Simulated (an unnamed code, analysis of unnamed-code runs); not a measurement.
# KAuF4 (I4/mcm): the host for defect calculations, part 2 of 3

Aim: the runs on the perfect crystal KAuF4 (I4/mcm) that a defect calculation needs first.

unnamed code; plane-wave PAW DFT, PBEsol; single point of the host's primitive cell on a dense mesh (the session's first sound run).

So far: The structure; Primitive cell on a dense mesh; Self-consistent run.

### Step 4. Defect free supercell relaxed from its symmetric sites

This cell, the one that will hold the defects, is built from the relaxed host. Its coarser k-points can move the atoms a little, so it is relaxed from the symmetric sites, as the reference for the test of stability.

This step: plane-wave PAW DFT, PBEsol; relaxation of the defect-free supercell from its symmetric sites (unnamed code).

File pristine.symmetric/input.yaml:

```yaml
crystal:
  lattice:
    - [-6.0505001831, 6.0505001831, 11.3334568362]
    - [6.0505001831, -6.0505001831, 11.3334568362]
    - [6.0505001831, 6.0505001831, -11.3334568362]
  atoms:
    - { symbol: K, position: [0.375, 0.375, 0.0] }
    - { symbol: K, position: [0.125, 0.125, 0.0] }
    - { symbol: Au, position: [0.0, 0.25, 0.25] }
    - { symbol: Au, position: [0.25, 0.0, 0.25] }
    - { symbol: F, position: [0.4793416908, 0.2293416908, 0.0892347568] }
    - { symbol: F, position: [0.359893066, 0.109893066, 0.0892347568] }
    - { symbol: F, position: [0.0206583092, 0.2706583092, 0.4107652432] }
    - { symbol: F, position: [0.2706583092, 0.359893066, 0.25] }
    - { symbol: F, position: [0.140106934, 0.390106934, 0.4107652432] }
    - { symbol: F, position: [0.390106934, 0.4793416908, 0.25] }
    - { symbol: F, position: [0.2293416908, 0.140106934, 0.25] }
    - { symbol: F, position: [0.109893066, 0.0206583092, 0.25] }
    - { symbol: K, position: [0.375, 0.375, 0.5] }
    - { symbol: K, position: [0.125, 0.125, 0.5] }
    - { symbol: Au, position: [0.0, 0.25, 0.75] }
    - { symbol: Au, position: [0.25, 0.0, 0.75] }
    - { symbol: F, position: [0.4793416908, 0.2293416908, 0.5892347568] }
    - { symbol: F, position: [0.359893066, 0.109893066, 0.5892347568] }
    - { symbol: F, position: [0.0206583092, 0.2706583092, 0.9107652432] }
    - { symbol: F, position: [0.2706583092, 0.359893066, 0.75] }
    - { symbol: F, position: [0.140106934, 0.390106934, 0.9107652432] }
    - { symbol: F, position: [0.390106934, 0.4793416908, 0.75] }
    - { symbol: F, position: [0.2293416908, 0.140106934, 0.75] }
    - { symbol: F, position: [0.109893066, 0.0206583092, 0.75] }
    - { symbol: K, position: [0.375, 0.875, 0.0] }
    - { symbol: K, position: [0.125, 0.625, 0.0] }
    - { symbol: Au, position: [0.0, 0.75, 0.25] }
    - { symbol: Au, position: [0.25, 0.5, 0.25] }
    - { symbol: F, position: [0.4793416908, 0.7293416908, 0.0892347568] }
    - { symbol: F, position: [0.359893066, 0.609893066, 0.0892347568] }
[... 60 atom lines left out ...]
    - { symbol: F, position: [0.5206583092, 0.7706583092, 0.9107652432] }
    - { symbol: F, position: [0.7706583092, 0.859893066, 0.75] }
    - { symbol: F, position: [0.640106934, 0.890106934, 0.9107652432] }
    - { symbol: F, position: [0.890106934, 0.9793416908, 0.75] }
    - { symbol: F, position: [0.7293416908, 0.640106934, 0.75] }
    - { symbol: F, position: [0.609893066, 0.5206583092, 0.75] }
basis:
  ecutwfc: 420
  xc_grid: 2
hamiltonian:
  xc: pbesol
kpoints:
  mp_grid: { grid: [1, 1, 1] }
scf:
  occupations: { method: fermi_dirac, width: 0.01 }
  max_iter: 80
output:
  forces: true
relax:
  f_tol: 0.01
  max_steps: 60
  escape_saddle: false
checkpoint:
  write: "../pristine.symmetric.run"
  compress: false
  write_wavefunctions: false
  write_every: 100000
```

Launch:

```
> dft run input.yaml --threads 4 --pin off --max-ram 15073MiB --backend cpu --events-out ev --progress --plain --runs-dir out
```

Numbers of over 12 decimals in the logs are rounded to 6 here.

Log:

```text
[... repeated set-up lines and file paths are left out, and long positions are rounded to six places ...]
[...]
Crystal: 96 atoms, lattice volume = 1659.606 Å³
Basis set: ecut = 420 eV, 32397 PW (Γ), exchange–correlation on 192×192×192 points (8 copies of the dense FFT grid, shifted against one another)
Bands: 544, of which v1, the nominal top of the filled ones, is band 448 counted from 1 (447 counted from 0)
Symmetry: 128 space group operations
[...]
k-points: 1
[...]
SCF iter   1: F=—  HF=-283590.941616 eV  |F-HF|=—  |Δ(HF+E_count)|=         —  Δρ=1.12e-2  dr2=1.21e0  ethr=1.77e-3  ⟨swp⟩=7.0  Hψ=2105  notcnv=0  defer=17
[...]
SCF iter   6: F=-283590.628916 eV  HF=-283590.628914 eV  |F-HF|=2.42e-6  |Δ(HF+E_count)|=   3.63e-5  Δρ=8.51e-6  dr2=1.66e-6  ethr=2.79e-10  ⟨swp⟩=3.0  Hψ=1764  notcnv=0
SCF 1 converged in 6 iterations: F = -283590.628916 eV  dr2 = 1.66e-6
[...]
relax step   1: F+E_penalty+E_count = -283590.62891630 eV  Δ(F+E_penalty+E_count) = +0.000e0 eV  max|allowed force component| = 2.777e-3 eV/Å  Δτ_max = 0.0000 Å  (6 SCF iters, dr2 threshold 2.50e-6 eV, accepted)
[...]
iter 1 solved again at ethr=1.86e-10 eV; its pass at ethr=3.10e-3 eV (dr2=1.67e-6 eV) is discarded
[...]
SCF iter   4: F=-283590.628917 eV  HF=-283590.628917 eV  |F-HF|=1.26e-8  |Δ(HF+E_count)|=   1.74e-7  Δρ=8.17e-7  dr2=9.95e-9  ethr=1.12e-11  ⟨swp⟩=2.0  Hψ=1825  notcnv=0
SCF 2 converged in 4 iterations: F = -283590.628917 eV  dr2 = 9.95e-9
relax step   2: F+E_penalty+E_count = -283590.62891690 eV  Δ(F+E_penalty+E_count) = -5.984e-7 eV  max|allowed force component| = 2.718e-3 eV/Å  Δτ_max = 0.0000 Å  (4 SCF iters, accepted)
SCF converged after 4 iterations
Free energy (F): -283590.628917 eV
[...]
Internal energy: -283590.628917 eV  (E = F + TS)
E sigma→0 (E₀):  -283590.628917 eV
Fermi energy:    3.840005 eV
[...]
--- Forces (eV/Å), atoms counted from 1 ---
  atom   1  K      0.00000000     0.00000000    -0.00000000
  atom   2  K      0.00000000    -0.00000000     0.00000000
  atom   3  Au     0.00000000     0.00000000     0.00000000
  atom   4  Au     0.00000000    -0.00000000     0.00000000
  atom   5  F     -0.00092217    -0.00092217    -0.00271813
  atom   6  F     -0.00092217    -0.00092217     0.00271813
  atom   7  F      0.00092217     0.00092217     0.00271813
  atom   8  F     -0.00092217     0.00092217     0.00271813
  atom   9  F      0.00092217     0.00092217    -0.00271813
  atom  10  F     -0.00092217     0.00092217    -0.00271813
  atom  11  F      0.00092217    -0.00092217    -0.00271813
  atom  12  F      0.00092217    -0.00092217     0.00271813
  atom  13  K      0.00000000    -0.00000000     0.00000000
  atom  14  K      0.00000000     0.00000000     0.00000000
  atom  15  Au     0.00000000     0.00000000     0.00000000
  atom  16  Au     0.00000000    -0.00000000     0.00000000
  atom  17  F     -0.00092217    -0.00092217    -0.00271813
  atom  18  F     -0.00092217    -0.00092217     0.00271813
  atom  19  F      0.00092217     0.00092217     0.00271813
  atom  20  F     -0.00092217     0.00092217     0.00271813
  atom  21  F      0.00092217     0.00092217    -0.00271813
  atom  22  F     -0.00092217     0.00092217    -0.00271813
  atom  23  F      0.00092217    -0.00092217    -0.00271813
  atom  24  F      0.00092217    -0.00092217     0.00271813
  atom  25  K      0.00000000     0.00000000    -0.00000000
  atom  26  K      0.00000000     0.00000000     0.00000000
  atom  27  Au     0.00000000     0.00000000     0.00000000
  atom  28  Au     0.00000000    -0.00000000    -0.00000000
  atom  29  F     -0.00092217    -0.00092217    -0.00271813
  atom  30  F     -0.00092217    -0.00092217     0.00271813
  atom  31  F      0.00092217     0.00092217     0.00271813
  atom  32  F     -0.00092217     0.00092217     0.00271813
  atom  33  F      0.00092217     0.00092217    -0.00271813
  atom  34  F     -0.00092217     0.00092217    -0.00271813
  atom  35  F      0.00092217    -0.00092217    -0.00271813
  atom  36  F      0.00092217    -0.00092217     0.00271813
  atom  37  K      0.00000000    -0.00000000     0.00000000
  atom  38  K      0.00000000     0.00000000     0.00000000
  atom  39  Au     0.00000000     0.00000000     0.00000000
  atom  40  Au     0.00000000    -0.00000000     0.00000000
[...]
atom  85  K      0.00000000     0.00000000    -0.00000000
  atom  86  K      0.00000000     0.00000000     0.00000000
  atom  87  Au     0.00000000     0.00000000     0.00000000
  atom  88  Au     0.00000000    -0.00000000     0.00000000
  atom  89  F     -0.00092217    -0.00092217    -0.00271813
  atom  90  F     -0.00092217    -0.00092217     0.00271813
  atom  91  F      0.00092217     0.00092217     0.00271813
  atom  92  F     -0.00092217     0.00092217     0.00271813
  atom  93  F      0.00092217     0.00092217    -0.00271813
  atom  94  F     -0.00092217     0.00092217    -0.00271813
  atom  95  F      0.00092217    -0.00092217    -0.00271813
  atom  96  F      0.00092217    -0.00092217     0.00271813
  max |Σ_I F_I| component: 1.99e-17 eV/Å
--- Relaxed structure (2 steps of the walk, 2 accepted, 0 SCFs on fresh bases) ---
  F+E_penalty+E_count = -283590.62891690 eV   max|allowed force component| = 2.718e-3 eV/Å
  atoms:
    - { symbol: K, position: [0.375, 0.375, 0.0] }
    - { symbol: K, position: [0.125, 0.125, 0.0] }
    - { symbol: Au, position: [0.0, 0.25, 0.25] }
    - { symbol: Au, position: [0.25, 0.0, 0.25] }
    - { symbol: F, position: [0.4793416908, 0.2293416908, 0.089235] }
    - { symbol: F, position: [0.359893, 0.109893066, 0.089235] }
    - { symbol: F, position: [0.020658, 0.2706583092, 0.410765] }
    - { symbol: F, position: [0.2706583092, 0.359893, 0.25] }
    - { symbol: F, position: [0.140107, 0.390106934, 0.4107652432] }
    - { symbol: F, position: [0.390106934, 0.479342, 0.250000] }
    - { symbol: F, position: [0.229342, 0.140106934, 0.25] }
    - { symbol: F, position: [0.109893, 0.020658, 0.25] }
    - { symbol: K, position: [0.375, 0.375, 0.5] }
    - { symbol: K, position: [0.125, 0.125, 0.5] }
    - { symbol: Au, position: [5.551115123125783e-17, 0.25, 0.75] }
    - { symbol: Au, position: [0.25, 5.551115123125783e-17, 0.75] }
    - { symbol: F, position: [0.479342, 0.229342, 0.5892347568] }
    - { symbol: F, position: [0.359893066, 0.109893, 0.5892347568] }
    - { symbol: F, position: [0.020658, 0.2706583092, 0.9107652432] }
    - { symbol: F, position: [0.270658, 0.359893066, 0.75] }
    - { symbol: F, position: [0.140107, 0.390107, 0.9107652432] }
    - { symbol: F, position: [0.390106934, 0.479342, 0.75] }
    - { symbol: F, position: [0.229342, 0.140107, 0.750000] }
    - { symbol: F, position: [0.109893, 0.020658, 0.75] }
    - { symbol: K, position: [0.375, 0.875, 0.0] }
    - { symbol: K, position: [0.125, 0.625, 0.0] }
    - { symbol: Au, position: [-5.551115123125783e-17, 0.75, 0.250000] }
    - { symbol: Au, position: [0.25, 0.5, 0.25] }
    - { symbol: F, position: [0.4793416908, 0.7293416908, 0.089235] }
    - { symbol: F, position: [0.359893, 0.609893066, 0.089235] }
    - { symbol: F, position: [0.020658, 0.770658, 0.410765] }
    - { symbol: F, position: [0.2706583092, 0.859893, 0.250000] }
    - { symbol: F, position: [0.140107, 0.890106934, 0.410765] }
    - { symbol: F, position: [0.390107, 0.979342, 0.250000] }
    - { symbol: F, position: [0.229342, 0.640106934, 0.25] }
    - { symbol: F, position: [0.109893066, 0.5206583092, 0.25] }
    - { symbol: K, position: [0.375, 0.875, 0.5] }
    - { symbol: K, position: [0.125, 0.625, 0.5] }
    - { symbol: Au, position: [0.0, 0.75, 0.75] }
    - { symbol: Au, position: [0.250000, 0.5, 0.75] }
    - { symbol: F, position: [0.4793416908, 0.729342, 0.5892347568] }
    - { symbol: F, position: [0.359893066, 0.609893, 0.589235] }
    - { symbol: F, position: [0.020658, 0.7706583092, 0.9107652432] }
    - { symbol: F, position: [0.2706583092, 0.859893, 0.750000] }
    - { symbol: F, position: [0.140107, 0.890106934, 0.9107652432] }
    - { symbol: F, position: [0.390107, 0.979342, 0.750000] }
    - { symbol: F, position: [0.229342, 0.640106934, 0.75] }
    - { symbol: F, position: [0.109893, 0.5206583092, 0.75] }
    - { symbol: K, position: [0.875, 0.375, 0.0] }
    - { symbol: K, position: [0.625, 0.125, 0.0] }
    - { symbol: Au, position: [0.5, 0.25, 0.25] }
    - { symbol: Au, position: [0.75, -5.551115123125783e-17, 0.250000] }
    - { symbol: F, position: [0.979342, 0.229342, 0.089235] }
    - { symbol: F, position: [0.859893, 0.109893, 0.089235] }
    - { symbol: F, position: [0.5206583092, 0.270658, 0.4107652432] }
    - { symbol: F, position: [0.7706583092, 0.359893, 0.25] }
    - { symbol: F, position: [0.640107, 0.390106934, 0.410765] }
    - { symbol: F, position: [0.890106934, 0.4793416908, 0.25] }
    - { symbol: F, position: [0.729342, 0.140107, 0.25] }
    - { symbol: F, position: [0.609893, 0.020658, 0.250000] }
    - { symbol: K, position: [0.875, 0.375, 0.5] }
    - { symbol: K, position: [0.625, 0.125, 0.5] }
    - { symbol: Au, position: [0.5, 0.250000, 0.75] }
    - { symbol: Au, position: [0.75, 0.0, 0.75] }
[...]
- { symbol: K, position: [0.875, 0.875, 0.0] }
    - { symbol: K, position: [0.625, 0.625, 0.0] }
    - { symbol: Au, position: [0.5, 0.75, 0.250000] }
    - { symbol: Au, position: [0.75, 0.5, 0.250000] }
[...]
- { symbol: F, position: [0.640106934, 0.890107, 0.4107652432] }
    - { symbol: F, position: [0.890106934, 0.9793416908, 0.250000] }
    - { symbol: F, position: [0.7293416908, 0.640106934, 0.25] }
    - { symbol: F, position: [0.609893066, 0.5206583092, 0.25] }
    - { symbol: K, position: [0.875, 0.875, 0.5] }
    - { symbol: K, position: [0.625, 0.625, 0.5] }
    - { symbol: Au, position: [0.5, 0.750000, 0.750000] }
    - { symbol: Au, position: [0.750000, 0.5, 0.750000] }
    - { symbol: F, position: [0.979342, 0.729342, 0.5892347568] }
    - { symbol: F, position: [0.859893, 0.609893066, 0.589235] }
    - { symbol: F, position: [0.5206583092, 0.7706583092, 0.9107652432] }
    - { symbol: F, position: [0.7706583092, 0.859893, 0.75] }
    - { symbol: F, position: [0.640107, 0.890106934, 0.9107652432] }
    - { symbol: F, position: [0.890106934, 0.979342, 0.75] }
    - { symbol: F, position: [0.729342, 0.640107, 0.75] }
    - { symbol: F, position: [0.609893, 0.5206583092, 0.75] }
```

Elapsed: 36 s, on 4 threads of Arm Neoverse V1, shared host; peak memory 2.6 GiB; 2.3 min of CPU time.

Hardly anything moved in the relaxation; the energy changed by under 0.2 meV an atom.

[end of part 2 of 3]

[Logs are printed without paths, hosts, clocks, repeated set-up lines and the standing remarks that a program may print on its own settings, such as how far it seeks lower states.]

[Hosts, paths, dates, database ids (printed as entryN), source tags and the programs' standing remarks are cut or masked in the printed files.]

[Runs of the host that timed out are not shown.]

[For some hosts the program warned that the k-mesh of the response run may be too coarse for force constants and the static dielectric constant; such warnings are not always shown.]
